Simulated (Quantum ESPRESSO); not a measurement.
## The valence band of MgSe as photoemission sees it

Aim: the valence spectrum of MgSe from He I to hard X-rays, and which orbitals make each feature.

Method: DFT, PBEsol, plane waves, ultrasoft GBRV pseudopotentials, scalar-relativistic, in the first sound run; inputs show where later runs differ, in Quantum ESPRESSO 7.5.

This is a report of a sequence of runs, with most program output left out.

The database entry behind the starting cell differs from later determinations by our own check (0.1 to 0.3 % short, probably kX units), so it need not match the best structure at ambient conditions.

## 1. The structure

It takes space group Fm-3m (No. 225, cubic). Conventional cell: a = 5.451 Å, b = 5.451 Å, c = 5.451 Å, α = 90.00°, β = 90.00°, γ = 90.00°. Se has 6 Mg at 2.73 Å nearest. Mg has 6 Se at 2.73 Å nearest. Farther neighbours and most contacts between anions are not listed.

Structure file:

```cif
data_structure
_symmetry_space_group_name_H-M 'P 1'
_symmetry_Int_Tables_number 1
_cell_length_a 3.8544
_cell_length_b 3.8544
_cell_length_c 3.8544
_cell_angle_alpha 60.000
_cell_angle_beta 60.000
_cell_angle_gamma 60.000
_cell_volume 40.49
loop_
_atom_site_label
_atom_site_type_symbol
_atom_site_fract_x
_atom_site_fract_y
_atom_site_fract_z
_atom_site_occupancy
Se1 Se 0.50000 0.50000 0.50000 1
Mg2 Mg 0.00000 0.00000 0.00000 1
```

## 2. The base run: self-consistent run

First the self-consistent run; potential, DOS and bands follow from it in later steps.

scf.in

```
&control
  calculation = 'scf'
  prefix = 'pes'
  outdir = './tmp'
  pseudo_dir = './pp'
  tprnfor = .true.
  tstress = .true.
/
&system
  ibrav = 0
  nat = 2
  ntyp = 2
  ecutwfc = 40.0
  ecutrho = 200.0
  occupations = 'smearing'
  nbnd = 16
  smearing = 'fd'
  degauss = 0.00147
/
&electrons
  conv_thr = 1.2e-08
  mixing_beta = 0.5
  electron_maxstep = 120
/
ATOMIC_SPECIES
Se 78.9710 se_pbesol_v1.uspp.F.UPF
Mg 24.3050 mg_pbesol_v1.4.uspp.F.UPF
CELL_PARAMETERS angstrom
 0.000000000 2.725500000 2.725500000
 2.725500000 0.000000000 2.725500000
 2.725500000 2.725500000 0.000000000
ATOMIC_POSITIONS crystal
Se 0.500000000 0.500000000 0.500000000
Mg 0.000000000 0.000000000 0.000000000
K_POINTS automatic
10 10 10 0 0 0
```

On the command line:

```bash
OMP_NUM_THREADS=1 mpirun -n 4 pw.x -nk 4 -in scf.in > scf.out
```

Elapsed: 4.2 s, on 4 MPI ranks of Arm Neoverse V2, shared host.

Numbers from this step:

| Property | Result |
| --- | --- |
| free energy | -2294.0045 eV |
| Fermi energy | 7.133 eV |
| pressure | -0.048 GPa |
| gap on the k-mesh | 1.767 eV |

At this level the gap is 1.77 eV on the k-mesh of the self-consistent run, which can miss the band edges.

## 3. The base run: levels for the DOS

The levels for the density of states are solved on the fixed potential, without another SCF cycle.

nscf.in, as its differences from scf.in of step 2:

```diff
@@ -1,3 +1,3 @@
 &control
-  calculation = 'scf'
+  calculation = 'nscf'
   prefix = 'pes'
@@ -5,4 +5,3 @@
   pseudo_dir = './pp'
-  tprnfor = .true.
-  tstress = .true.
+  verbosity = 'high'
 /
@@ -23,2 +22,3 @@
   electron_maxstep = 120
+  diago_full_acc = .true.
 /
@@ -35,2 +35,2 @@
 K_POINTS automatic
-10 10 10 0 0 0
+14 14 14 0 0 0
```

On the command line:

```bash
OMP_NUM_THREADS=1 mpirun -n 4 pw.x -nk 4 -in nscf.in > nscf.out
```

Run time: 11 s. Hardware: 4 MPI ranks; 43 s of CPU time.

This step gave:

- Fermi energy: 7.178 eV

## 4. Projected DOS and spectra

projwfc.x splits the states by atom and shell, which the spectra need, since each shell has its own cross section.

projwfc.in

```
&projwfc
  prefix = 'pes'
  outdir = './tmp'
  filpdos = 'pes'
  ngauss = 0
  degauss = 0.00735
  DeltaE = 0.05
  Emin = -28.82
  Emax = 19.18
/
```

On the command line:

```bash
OMP_NUM_THREADS=1 mpirun -n 4 projwfc.x -nk 4 -in projwfc.in > projwfc.out
```

It took 1 s on 4 MPI ranks; 3.9 s of CPU time.

This step gave:

```yaml
zero_of_energy: valence-band maximum
gap_from_the_dos_mesh: 1.767 eV
share_of_occupied_states_in_no_projected_shell: 0.0204 of the occupied states in the window
```

The DOS has structure finer than the step of the table below, so its rows give means over 1 eV, whole bins alone (the curve runs from -14.6 to 10.8 eV). Peaks (eV: height): total -11.6: 3.17, -4.0: 2.5, -1.3: 2.17, 4.6: 2.08; Se 4p -4.0: 2.04, -1.8: 1.75, -1.3: 2.04, -0.8: 1.76; Se 4s -11.6: 3.07; Mg 3s -3.9: 0.358, 3.2: 0.334, 3.8: 0.543, 4.6: 0.695; Mg 3p* 6.7: 1.56, 7.0: 1.46, 8.2: 1.62, 8.7: 1.75.

* holds the states left over by the projection beside any projected weight of its own. DOS against E, zero at the valence-band maximum; means over each step; values in states/eV/cell:

| E (eV) | total | Se 4p | Se 4s | Mg 3s | Mg 3p* |
| --- | --- | --- | --- | --- | --- |
| -14 | 0 | 0 | 0 | 0 | 0 |
| -13 | 0.162 | 0.00124 | 0.111 | 0.0497 | 4.4e-5 |
| -12 | 1.68 | 0.0149 | 1.53 | 0.127 | 0.00678 |
| -11 | 0.159 | 4.6e-4 | 0.155 | 0.00270 | 6.1e-4 |
| -10 | 0 | 0 | 0 | 0 | 0 |
| -9 | 0 | 0 | 0 | 0 | 0 |
| -8 | 0 | 0 | 0 | 0 | 0 |
| -7 | 0 | 0 | 0 | 0 | 0 |
| -6 | 0 | 0 | 0 | 0 | 0 |
| -5 | 0.218 | 0.157 | 0.00235 | 0.0577 | 9.6e-4 |
| -4 | 1.39 | 1.11 | 0.0399 | 0.221 | 0.0191 |
| -3 | 0.825 | 0.706 | 0.0283 | 0.0670 | 0.0242 |
| -2 | 1.39 | 1.27 | 0.0127 | 0.0573 | 0.0514 |
| -1 | 1.76 | 1.68 | 0.00546 | 0.0152 | 0.0573 |
| 0 | 0.411 | 0.402 | 6.3e-4 | 6.6e-4 | 0.00751 |
| 1 | 5.8e-6 | 0 | 0 | 5.4e-6 | 0 |
| 2 | 0.0794 | 0.00527 | 0.00359 | 0.0646 | 0.00593 |
| 3 | 0.315 | 0.0386 | 0.0136 | 0.202 | 0.0611 |
| 4 | 1.07 | 0.129 | 0.0409 | 0.403 | 0.501 |
| 5 | 1.04 | 0.0933 | 0.0257 | 0.224 | 0.695 |
| 6 | 1.37 | 0.0653 | 0.00550 | 0.100 | 1.20 |
| 7 | 1.45 | 0.0507 | 0.00755 | 0.0667 | 1.32 |
| 8 | 1.29 | 0.0552 | 0.00660 | 0.0809 | 1.15 |
| 9 | 1.20 | 0.0665 | 0.00361 | 0.118 | 1.01 |
| 10 | 0.996 | 0.0271 | 0.00183 | 0.0387 | 0.928 |

Sums over each group's atoms; a table of it gives point samples, which can step over narrow peaks. The DOS of the group by E, zero at the valence-band maximum; values in states/eV:

| E (eV) | Se1: Se 4p | Se1: Se 4s | Mg2: Mg 3s |
| --- | --- | --- | --- |
| -14 | 0 | 0 | 0 |
| -13 | 1.9e-4 | 0.0450 | 0.0258 |
| -12 | 0.0173 | 1.34 | 0.151 |
| -11 | 0 | 3.4e-5 | 0 |
| -10 | 0 | 0 | 0 |
| -9 | 0 | 0 | 0 |
| -8 | 0 | 0 | 0 |
| -7 | 0 | 0 | 0 |
| -6 | 0 | 0 | 0 |
| -5 | 0.0814 | 4.7e-4 | 0.0332 |
| -4 | 1.92 | 0.0592 | 0.346 |
| -3 | 0.804 | 0.0241 | 0.0674 |
| -2 | 1.27 | 0.0184 | 0.0600 |
| -1 | 1.70 | 0.00469 | 0.0124 |
| 0 | 0.226 | 9.2e-5 | 1.0e-4 |
| 1 | 0 | 0 | 0 |
| 2 | 0.00368 | 0.00417 | 0.0787 |
| 3 | 0.0507 | 0.0221 | 0.265 |
| 4 | 0.112 | 0.0354 | 0.354 |
| 5 | 0.0312 | 0.00894 | 0.0599 |
| 6 | 0.0548 | 0.00464 | 0.0767 |
| 7 | 0.0474 | 0.00787 | 0.0564 |
| 8 | 0.0529 | 0.00671 | 0.0774 |
| 9 | 0.0915 | 0.00398 | 0.180 |
| 10 | 0.0162 | 8.5e-4 | 0.0124 |

This run's widths, added to any smearing of the DOS itself: Gaussian 0.45 eV, Lorentzian 0.05 eV plus 0.05 an eV of depth. Intensity against binding energy, zero at the valence-band maximum; values in % of the maximum within 13 eV:

| binding energy (eV) | 21.2 eV | 40.8 eV | 100 eV | 1486.7 eV | 8047.8 eV |
| --- | --- | --- | --- | --- | --- |
| -1 | 1.02 | 1.07 | 0.917 | 1.12 | 0.505 |
| 0 | 22.3 | 22.1 | 17.1 | 22.0 | 8.65 |
| 1 | 99.6 | 99.1 | 76.8 | 98.2 | 38.4 |
| 2 | 76.0 | 77.5 | 61.5 | 76.5 | 30.5 |
| 3 | 44.8 | 47.1 | 39.0 | 47.2 | 19.8 |
| 4 | 70.8 | 76.9 | 64.8 | 75.4 | 31.4 |
| 5 | 11.2 | 12.7 | 11.0 | 12.2 | 5.13 |
| 6 | 1.38 | 1.67 | 1.74 | 1.93 | 1.07 |
| 7 | 0.612 | 0.907 | 1.25 | 1.34 | 0.963 |
| 8 | 0.359 | 0.778 | 1.44 | 1.49 | 1.27 |
| 9 | 0.239 | 0.977 | 2.29 | 2.31 | 2.17 |
| 10 | 0.172 | 1.95 | 5.25 | 5.27 | 5.17 |
| 11 | - | 9.89 | 28.7 | 28.8 | 28.8 |
| 12 | - | 31.2 | 88.8 | 88.2 | 87.9 |
| 13 | - | 7.35 | 19.4 | 18.6 | 18.3 |
| 14 | - | 1.58 | 4.21 | 4.12 | 4.04 |

Maxima picked by a test of local sharpness, so broad peaks and shoulders can be missing; peaks within 0.45 eV of a curve's cut are left out. Valence peaks, by row:

| photon energy (eV) | binding energy (eV) | height (% of the maximum within 13 eV) | main shell | its share (%) |
| --- | --- | --- | --- | --- |
| 21.2 | 4 | 71.36 | Se 4p | 98.86 |
| 21.2 | 1.25 | 100 | Se 4p | 99.81 |
| 40.8 | 11.8 | 34.51 | Se 4s | 90.66 |
| 40.8 | 4 | 77.56 | Se 4p | 88.97 |
| 40.8 | 1.25 | 100 | Se 4p | 97.63 |
| 100 | 11.75 | 100 | Se 4s | 96.57 |
| 100 | 4 | 65.27 | Se 4p | 80.69 |
| 100 | 1.3 | 77.86 | Se 4p | 95.6 |
| 1487 | 11.75 | 100 | Se 4s | 98.26 |
| 1487 | 4 | 75.95 | Se 4p | 90.9 |
| 1487 | 1.25 | 99 | Se 4p | 98.66 |
| 8048 | 11.75 | 100 | Se 4s | 99.34 |
| 8048 | 4 | 31.67 | Se 4p | 84.45 |
| 8048 | 1.25 | 38.85 | Se 4p | 97.39 |

Shapes are the site's partial DOS without matrix elements, which overweights lines from ligand s bands. The intensity by emission energy less the core level's binding energy, zero at the valence-band maximum; read off at these points; values in % of the unpolarised maximum:

| emission energy less the core level's binding energy (eV) | Se K-beta valence | Se L3-N1 | Mg L2,3 |
| --- | --- | --- | --- |
| -14.50 | 1.76 | 10.4 | 1.74 |
| -14.00 | 1.95 | 15.6 | 3.05 |
| -13.50 | 2.17 | 25.1 | 6.98 |
| -13.00 | 2.44 | 42.8 | 20.5 |
| -12.50 | 2.74 | 70.4 | 40.1 |
| -12.22 | 2.91 | 87.0 | 43.9 |
| -12.00 | 3.04 | 96.6 | 41.0 |
| -11.82 | 3.14 | 99.9 | 35.3 |
| -11.50 | 3.32 | 92.0 | 21.6 |
| -11.00 | 3.60 | 59.5 | 7.24 |
| -10.50 | 3.96 | 33.4 | 3.13 |
| -10.00 | 4.43 | 19.7 | 1.83 |
| -9.50 | 5.04 | 12.8 | 1.27 |
| -9.00 | 5.84 | 8.87 | 0.981 |
| -8.50 | 6.87 | 6.53 | 0.836 |
| -8.00 | 8.23 | 5.03 | 0.781 |
| -7.50 | 10.1 | 4.02 | 0.804 |
| -7.00 | 12.6 | 3.33 | 0.920 |
| -6.50 | 16.3 | 2.86 | 1.20 |
| -6.00 | 21.8 | 2.59 | 1.88 |
| -5.50 | 30.0 | 2.56 | 4.60 |
| -5.00 | 41.3 | 2.93 | 24.3 |
| -4.50 | 54.7 | 3.91 | 69.8 |
| -4.00 | 66.4 | 5.05 | 98.6 |
| -3.50 | 74.6 | 5.18 | 52.8 |
| -3.00 | 81.4 | 4.51 | 31.4 |
| -2.50 | 89.2 | 3.71 | 27.5 |
| -2.00 | 96.6 | 2.96 | 27.5 |
| -1.50 | 100.0 | 2.28 | 17.2 |
| -1.00 | 95.0 | 1.71 | 7.11 |
| -0.50 | 80.8 | 1.26 | 2.13 |
| 0.00 | 61.3 | 0.944 | 0.699 |
| 0.50 | 43.2 | 0.749 | 0.390 |
| 1.00 | 30.2 | 0.633 | 0.305 |

Recipe: projected DOS times atomic cross section and asymmetry factor (unpolarised light, 45° from the beam), occupied states only, a Lorentzian width of 0.05 eV growing by 0.05 eV per eV of binding energy, and a resolution of 0.45 eV. Curves are cut 10 eV under the photon energy, above any shell that the free atom's threshold puts out of reach, or at the lower edge of the window: 10.6 eV at 21.2 eV, 14.6 eV at 40.8 eV, 14.6 eV at 100 eV, 14.6 eV at 1486.7 eV and 14.6 eV at 8047.8 eV. A star in tables and legends marks shells that hold the states left over by the projection (2.0 % of the filled ones), a stand-in for orbitals that the files don't project on. Matrix elements of the solid and inelastic losses aren't modelled, nor non-dipole terms, which matter above 3 keV.

Share of each shell in the spectrum's area (%), by photon energy:

| shell | 21.2 eV | 40.8 eV | 100 eV | 1486.7 eV | 8047.8 eV |
| --- | --- | --- | --- | --- | --- |
| Se 4s | 0.0 | 13.3 | 37.3 | 33.3 | 56.6 |
| Se 4p | 99.5 | 81.0 | 56.4 | 64.9 | 42.2 |
| Mg 3s | 0.5 | 4.8 | 5.4 | 1.8 | 1.1 |

Cross sections used, in Mb an electron:

| shell | 21.2 eV | 40.8 eV | 100 eV | 1486.7 eV | 8047.8 eV |
| --- | --- | --- | --- | --- | --- |
| Se 4s | - | 0.075 | 0.065 | 0.0011 | 3.3e-5 |
| Se 4p | 2.0 | 0.14 | 0.027 | 6.9e-4 | 7.5e-6 |
| Mg 3s | 0.12 | 0.085 | 0.029 | 1.8e-4 | 2.0e-6 |

## 5. The base run: bands

The bands are solved at chosen points on the fixed potential.

bands.in, as its differences from nscf.in of step 3:

```diff
@@ -1,3 +1,3 @@
 &control
-  calculation = 'nscf'
+  calculation = 'bands'
   prefix = 'pes'
@@ -34,3 +34,12 @@
 Mg 0.000000000 0.000000000 0.000000000
-K_POINTS automatic
-14 14 14 0 0 0
+K_POINTS crystal
+92
+ 0.00000000 0.00000000 0.00000000 1
+ 0.03333333 0.00000000 0.03333333 1
+ 0.06666667 0.00000000 0.06666667 1
+ 0.10000000 0.00000000 0.10000000 1
+ 0.13333333 0.00000000 0.13333333 1
+ 0.16666667 0.00000000 0.16666667 1
+ ! [... 84 more points ...]
+ 0.50000000 0.01666667 0.51666667 1
+ 0.50000000 0.00000000 0.50000000 1
```

On the command line:

```bash
OMP_NUM_THREADS=1 mpirun -n 4 pw.x -nk 4 -in bands.in > bands.out
```

It took 9.3 s on 4 MPI ranks.

Numbers from this step:

```
gap on the path              : 1.767 eV
least direct gap on the path : 2.498 eV
valence top on path          : -1.00e-4 eV
```

The electronic bands at the labelled points (eV, zero at the valence-band maximum; v1 is the highest filled band, c1 the lowest empty one):

| point | v4 | v3 | v2 | v1 | c1 | c2 |
| --- | --- | --- | --- | --- | --- | --- |
| Γ | -12.97 | 0.00 | 0.00 | 0.00 | 2.50 | 7.34 |
| 0.47 of the way | -12.40 | -2.59 | -0.96 | -0.96 | 4.24 | 5.16 |
| X | -11.52 | -4.31 | -1.80 | -1.80 | 1.77 | 3.84 |
| 0.53 of the way | -11.52 | -4.17 | -2.48 | -1.70 | 2.31 | 4.58 |
| U | -11.53 | -3.81 | -3.37 | -1.45 | 2.99 | 6.20 |
| jump to K | -11.53 | -3.81 | -3.37 | -1.45 | 2.99 | 6.20 |
| 0.53 of the way | -12.35 | -3.10 | -1.42 | -0.23 | 5.14 | 6.53 |
| Γ | -12.97 | 0.00 | 0.00 | 0.00 | 2.50 | 7.34 |
| 0.53 of the way | -12.42 | -3.27 | -0.35 | -0.35 | 4.01 | 6.91 |
| L | -11.84 | -4.99 | -0.59 | -0.59 | 3.71 | 6.05 |
| 0.47 of the way | -11.69 | -4.54 | -2.12 | -1.15 | 4.77 | 5.21 |
| W | -11.49 | -3.36 | -3.36 | -2.58 | 4.53 | 6.92 |
| 0.47 of the way | -11.50 | -4.03 | -2.44 | -2.28 | 3.02 | 5.10 |
| X | -11.52 | -4.31 | -1.80 | -1.80 | 1.77 | 3.84 |

At this level the gap is 1.77 eV on the path.

The path shows an indirect gap of 1.77 eV (valence top at Γ, conduction bottom at X). The least direct gap is 2.50 eV.

## 6. With spin–orbit coupling: self-consistent run

This step: DFT, PBEsol, plane waves, norm-conserving PseudoDojo pseudopotentials, with spin-orbit coupling (Quantum ESPRESSO 7.5).

Spin–orbit coupling splits and shifts levels of heavy atoms, so the bands are solved again with spinors.

Changes to scf.in since step 2:

```diff
@@ -12,8 +12,10 @@
   ntyp = 2
-  ecutwfc = 40.0
-  ecutrho = 200.0
+  ecutwfc = 86.0
+  ecutrho = 344.0
   occupations = 'smearing'
-  nbnd = 16
+  nbnd = 42
   smearing = 'fd'
   degauss = 0.00147
+  noncolin = .true.
+  lspinorb = .true.
 /
@@ -25,4 +27,4 @@
 ATOMIC_SPECIES
-Se 78.9710 se_pbesol_v1.uspp.F.UPF
-Mg 24.3050 mg_pbesol_v1.4.uspp.F.UPF
+Se 78.9710 Se.upf
+Mg 24.3050 Mg.upf
 CELL_PARAMETERS angstrom
```

On the command line:

```bash
OMP_NUM_THREADS=1 mpirun -n 4 pw.x -nk 4 -in scf.in > scf.out
```

The job ended after 55 s (4 MPI ranks; 3.6 min of CPU time).

This step gave:

- free energy: -4911.1714 eV
- Fermi energy: 9.015 eV
- pressure: 0.05600 GPa
- gap on the k-mesh: 1.632 eV

The run ends at a pressure of 0.06 GPa.

## 7. With spin–orbit coupling: levels for the DOS

Changes to nscf.in since step 3:

```diff
@@ -11,8 +11,10 @@
   ntyp = 2
-  ecutwfc = 40.0
-  ecutrho = 200.0
+  ecutwfc = 86.0
+  ecutrho = 344.0
   occupations = 'smearing'
-  nbnd = 16
+  nbnd = 42
   smearing = 'fd'
   degauss = 0.00147
+  noncolin = .true.
+  lspinorb = .true.
 /
@@ -25,4 +27,4 @@
 ATOMIC_SPECIES
-Se 78.9710 se_pbesol_v1.uspp.F.UPF
-Mg 24.3050 mg_pbesol_v1.4.uspp.F.UPF
+Se 78.9710 Se.upf
+Mg 24.3050 Mg.upf
 CELL_PARAMETERS angstrom
```

On the command line:

```bash
OMP_NUM_THREADS=1 mpirun -n 4 pw.x -nk 4 -in nscf.in > nscf.out
```

Wall time 85 s (4 MPI ranks); 5.6 min of CPU time.

This step gave:

```
Fermi energy : 9.027 eV
```

## 8. Projected DOS and spectra

projwfc.in

```
&projwfc
  prefix = 'pes'
  outdir = './tmp'
  filpdos = 'pes'
  ngauss = 0
  degauss = 0.00588
  DeltaE = 0.05
  Emin = -26.97
  Emax = 21.03
/
```

On the command line:

```bash
OMP_NUM_THREADS=1 mpirun -n 4 projwfc.x -nk 4 -in projwfc.in > projwfc.out
```

Wall time 1.6 s (4 MPI ranks).

Numbers from this step:

| Quantity | Value |
| --- | --- |
| gap from the DOS mesh | 1.632 eV |
| share of occupied states in no projected shell | 0.0202 of the occupied states in the window |

Maxima picked by a test of local sharpness, so broad peaks and shoulders can be missing; peaks within 0.45 eV of a curve's cut are left out. Valence peaks, by row:

| photon energy (eV) | binding energy (eV) | height (% of the maximum within 13 eV) | main shell | its share (%) |
| --- | --- | --- | --- | --- |
| 21.2 | 4.144 | 94.74 | Se 4p | 98.91 |
| 21.2 | 1.494 | 100 | Se 4p | 99.82 |
| 21.2 | 1.094 | 96.02 | Se 4p | 99.9 |
| 100 | 11.84 | 100 | Se 4s | 97.88 |
| 100 | 4.144 | 35.57 | Se 4p | 78.08 |
| 100 | 1.494 | 31.24 | Se 4p | 94.69 |
| 100 | 1.094 | 29.37 | Se 4p | 96.77 |
| 400 | 11.84 | 100 | Se 4s | 98.25 |
| 400 | 4.144 | 57.59 | Se 4p | 89.86 |
| 400 | 1.494 | 56.09 | Se 4p | 98.28 |
| 400 | 1.094 | 53.45 | Se 4p | 99.12 |
| 1487 | 11.84 | 100 | Se 4s | 98.88 |
| 1487 | 4.144 | 47.48 | Se 4p | 91.15 |
| 1487 | 1.494 | 46.74 | Se 4p | 98.63 |
| 1487 | 1.094 | 44.58 | Se 4p | 99.37 |
| 5415 | 11.84 | 100 | Se 4s | 99.47 |
| 5415 | 4.144 | 23.82 | Se 4p | 86.76 |
| 5415 | 1.494 | 22.52 | Se 4p | 97.76 |
| 5415 | 1.094 | 21.37 | Se 4p | 98.97 |

Spectra as before, but with a recipe of its own (widths, and in some runs the light), which changes peak heights and what is resolved: Gaussian 0.3 eV, Lorentzian 0.05 eV plus 0 times the binding energy, unpolarised light, analyser at 54.7°, Fermi edge at 300 K; some photon energies differ too.

Side by side:

| quantity | this run | base run | difference |
| --- | --- | --- | --- |
| gap from the DOS mesh (eV) | 1.632 | 1.767 | -0.135 |

The two runs differ clearly in the gap from the DOS mesh: 1.63 eV against 1.77 eV.

## 9. With spin–orbit coupling: bands

Changes to bands.in since step 5:

```diff
@@ -11,8 +11,10 @@
   ntyp = 2
-  ecutwfc = 40.0
-  ecutrho = 200.0
+  ecutwfc = 86.0
+  ecutrho = 344.0
   occupations = 'smearing'
-  nbnd = 16
+  nbnd = 42
   smearing = 'fd'
   degauss = 0.00147
+  noncolin = .true.
+  lspinorb = .true.
 /
@@ -25,4 +27,4 @@
 ATOMIC_SPECIES
-Se 78.9710 se_pbesol_v1.uspp.F.UPF
-Mg 24.3050 mg_pbesol_v1.4.uspp.F.UPF
+Se 78.9710 Se.upf
+Mg 24.3050 Mg.upf
 CELL_PARAMETERS angstrom
```

On the command line:

```bash
OMP_NUM_THREADS=1 mpirun -n 4 pw.x -nk 4 -in bands.in > bands.out
```

It took 77 s on 4 MPI ranks.

Numbers from this step:

```yaml
gap_on_the_path: 1.632 eV
least_direct_gap_on_the_path: 2.358 eV
```

Electronic bands along the path, in eV, zero at the valence-band maximum; v1 is the highest filled band, c1 the lowest empty one:

| point | v4 | v3 | v2 | v1 | c1 | c2 | c3 | c4 |
| --- | --- | --- | --- | --- | --- | --- | --- | --- |
| Γ | 0.00 | 0.00 | 0.00 | 0.00 | 2.36 | 2.36 | 7.23 | 7.23 |
| 0.47 of the way | -1.21 | -1.21 | -0.98 | -0.98 | 4.10 | 4.10 | 5.04 | 5.04 |
| X | -2.04 | -2.04 | -1.83 | -1.83 | 1.63 | 1.63 | 3.73 | 3.73 |
| 0.53 of the way | -2.62 | -2.62 | -1.82 | -1.82 | 2.17 | 2.17 | 4.46 | 4.46 |
| U | -3.50 | -3.50 | -1.58 | -1.58 | 2.86 | 2.86 | 6.08 | 6.08 |
| jump to K | -3.50 | -3.50 | -1.58 | -1.58 | 2.86 | 2.86 | 6.08 | 6.08 |
| 0.53 of the way | -1.56 | -1.56 | -0.36 | -0.36 | 5.00 | 5.00 | 6.40 | 6.40 |
| Γ | 0.00 | 0.00 | 0.00 | 0.00 | 2.36 | 2.36 | 7.23 | 7.23 |
| 0.53 of the way | -0.62 | -0.62 | -0.36 | -0.36 | 3.88 | 3.88 | 6.78 | 6.78 |
| L | -0.86 | -0.86 | -0.59 | -0.59 | 3.57 | 3.57 | 5.92 | 5.92 |
| 0.47 of the way | -2.27 | -2.27 | -1.27 | -1.27 | 4.64 | 4.64 | 5.08 | 5.08 |
| W | -3.42 | -3.42 | -2.70 | -2.70 | 4.39 | 4.39 | 6.79 | 6.79 |
| 0.47 of the way | -2.62 | -2.62 | -2.38 | -2.38 | 2.88 | 2.88 | 4.98 | 4.98 |
| X | -2.04 | -2.04 | -1.83 | -1.83 | 1.63 | 1.63 | 3.73 | 3.73 |

The two runs compared:

| quantity | this run | base run | difference |
| --- | --- | --- | --- |
| gap on the path (eV) | 1.6322 | 1.7668 | -0.135 |
| least direct gap on the path (eV) | 2.3576 | 2.4981 | -0.140 |

The two runs differ clearly in the gap on the path: 1.63 eV against 1.77 eV.

## 10. Another volume: self-consistent run

This step: DFT, PBEsol, plane waves, ultrasoft GBRV pseudopotentials, scalar-relativistic (Quantum ESPRESSO 7.5).

A changed volume shows how band widths and levels follow the bond length.

The cell differs from the one that the last finished run ended in (a 3.854 → 3.802 Å, b 3.854 → 3.802 Å, c 3.854 → 3.802 Å).

scf.in

```
&control
  calculation = 'scf'
  prefix = 'pes'
  outdir = './tmp'
  pseudo_dir = './pp'
  tprnfor = .true.
  tstress = .true.
/
&system
  ibrav = 0
  nat = 2
  ntyp = 2
  ecutwfc = 40.0
  ecutrho = 200.0
  occupations = 'smearing'
  nbnd = 16
  smearing = 'fd'
  degauss = 0.00147
/
&electrons
  conv_thr = 1.2e-08
  mixing_beta = 0.5
  electron_maxstep = 120
/
ATOMIC_SPECIES
Se 78.9710 se_pbesol_v1.uspp.F.UPF
Mg 24.3050 mg_pbesol_v1.4.uspp.F.UPF
CELL_PARAMETERS angstrom
 0.000000000 2.688664403 2.688664403
 2.688664403 0.000000000 2.688664403
 2.688664403 2.688664403 0.000000000
ATOMIC_POSITIONS crystal
Se 0.500000000 0.500000000 0.500000000
Mg 0.000000000 0.000000000 0.000000000
K_POINTS automatic
10 10 10 0 0 0
```

On the command line:

```bash
OMP_NUM_THREADS=1 mpirun -n 4 pw.x -nk 4 -in scf.in > scf.out
```

It took 4 s on 4 MPI ranks.

This step gave:

```yaml
free_energy: -2293.9905 eV
fermi_energy: 7.199 eV
pressure: 2.829 GPa
gap_on_the_k_mesh: 1.829 eV
```

The run ends at a pressure of 2.83 GPa.

## 11. Another volume: levels for the DOS

nscf.in

```
&control
  calculation = 'nscf'
  prefix = 'pes'
  outdir = './tmp'
  pseudo_dir = './pp'
  verbosity = 'high'
/
&system
  ibrav = 0
  nat = 2
  ntyp = 2
  ecutwfc = 40.0
  ecutrho = 200.0
  occupations = 'smearing'
  nbnd = 16
  smearing = 'fd'
  degauss = 0.00147
/
&electrons
  conv_thr = 1.2e-08
  mixing_beta = 0.5
  electron_maxstep = 120
  diago_full_acc = .true.
/
ATOMIC_SPECIES
Se 78.9710 se_pbesol_v1.uspp.F.UPF
Mg 24.3050 mg_pbesol_v1.4.uspp.F.UPF
CELL_PARAMETERS angstrom
 0.000000000 2.688664403 2.688664403
 2.688664403 0.000000000 2.688664403
 2.688664403 2.688664403 0.000000000
ATOMIC_POSITIONS crystal
Se 0.500000000 0.500000000 0.500000000
Mg 0.000000000 0.000000000 0.000000000
K_POINTS automatic
14 14 14 0 0 0
```

On the command line:

```bash
OMP_NUM_THREADS=1 mpirun -n 4 pw.x -nk 4 -in nscf.in > nscf.out
```

It took 10 s on 4 MPI ranks; 40 s of CPU time.

This step gave:

```yaml
fermi_energy: 7.172 eV
```

[end of part 1 of 2]

[Logs are printed without paths, hosts, clocks, repeated set-up lines and the standing remarks that a program may print on its own settings, such as how far it seeks lower states.]

[Hosts, paths, dates, database ids (printed as entryN), source tags and the programs' standing remarks are cut or masked in the printed files.]

[Maps of the electrostatic potential energy from the unnamed code leave out the sawtooth potential of an applied field or a dipole correction, so their vacuum need not be flat; work functions include it.]

[Peak lists hold at most the 14 tallest peaks of each spectrum; further lines can be left out.]
